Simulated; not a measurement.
Planning a run of the program on CsSnBr3 (Pm-3m). The input:

```yaml
crystal:
  lattice:
    - [5.7956, 0.0, 0.0]
    - [0.0, 5.7956, 0.0]
    - [0.0, 0.0, 5.7956]
  atoms:
    - { symbol: Cs, position: [0.0, 0.0, 0.0] }
    - { symbol: Sn, position: [0.5, 0.5, 0.5] }
    - { symbol: Br, position: [0.5, 0.0, 0.5] }
    - { symbol: Br, position: [0.5, 0.5, 0.0] }
    - { symbol: Br, position: [0.0, 0.5, 0.5] }
kpoints:
  mp_grid: { grid: [4, 4, 4] }
  band_path:
    path: [[0.0, 0.0, 0.0], [0.0, 0.5, 0.0], [0.5, 0.5, 0.0], [0.5, 0.5, 0.5]]
    npoints: 1
hamiltonian:
  xc: hse06
scf:
  occupations: { method: fixed }
  n_extra_bands: 5
output:
  eigenvalues: true
  write_density: true
  write_potential: true
  elf: true
  volumetric_format: npy
```

```sh
dft run input.yaml --threads 3 --pin off --max-ram 92160MiB --backend cuda --events-out ev --progress --plain --runs-dir out --devices 1 --max-vram 13GiB  # rebuilt from the run's record
```

Q: Estimate wall time and host memory on 1 × NVIDIA H100 80GB HBM3 (shared by 6 runs) with 3 threads of AMD EPYC 7R13 (Zen 3), shared host.

It took 26 s; on shared hardware allow 13 s to 53 s. Peak host memory was 1.3 GiB. The sizes that set the cost: 3791 plane waves a state, 10 irreducible k points and 12 SCF cycles.

Exact exchange couples every pair of k points and filled bands, so it costs far more than a semilocal run.

[Paths, hosts, dates, memory and timing lines, banners, echoed tables and standing remarks are left out of the program output.]

[Logs are printed without paths, hosts, clocks, repeated set-up lines and the standing remarks that a program may print on its own settings, such as how far it seeks lower states.]

[Runs of the session that timed out or met a known fault of the program may be left out.]

[Cells called generated may have been cut or substituted from an entry of the Crystallography Open Database or the Materials Project.]

[Hosts, paths, dates, database ids (printed as entryN), source tags and the programs' standing remarks are cut or masked in the printed files.]
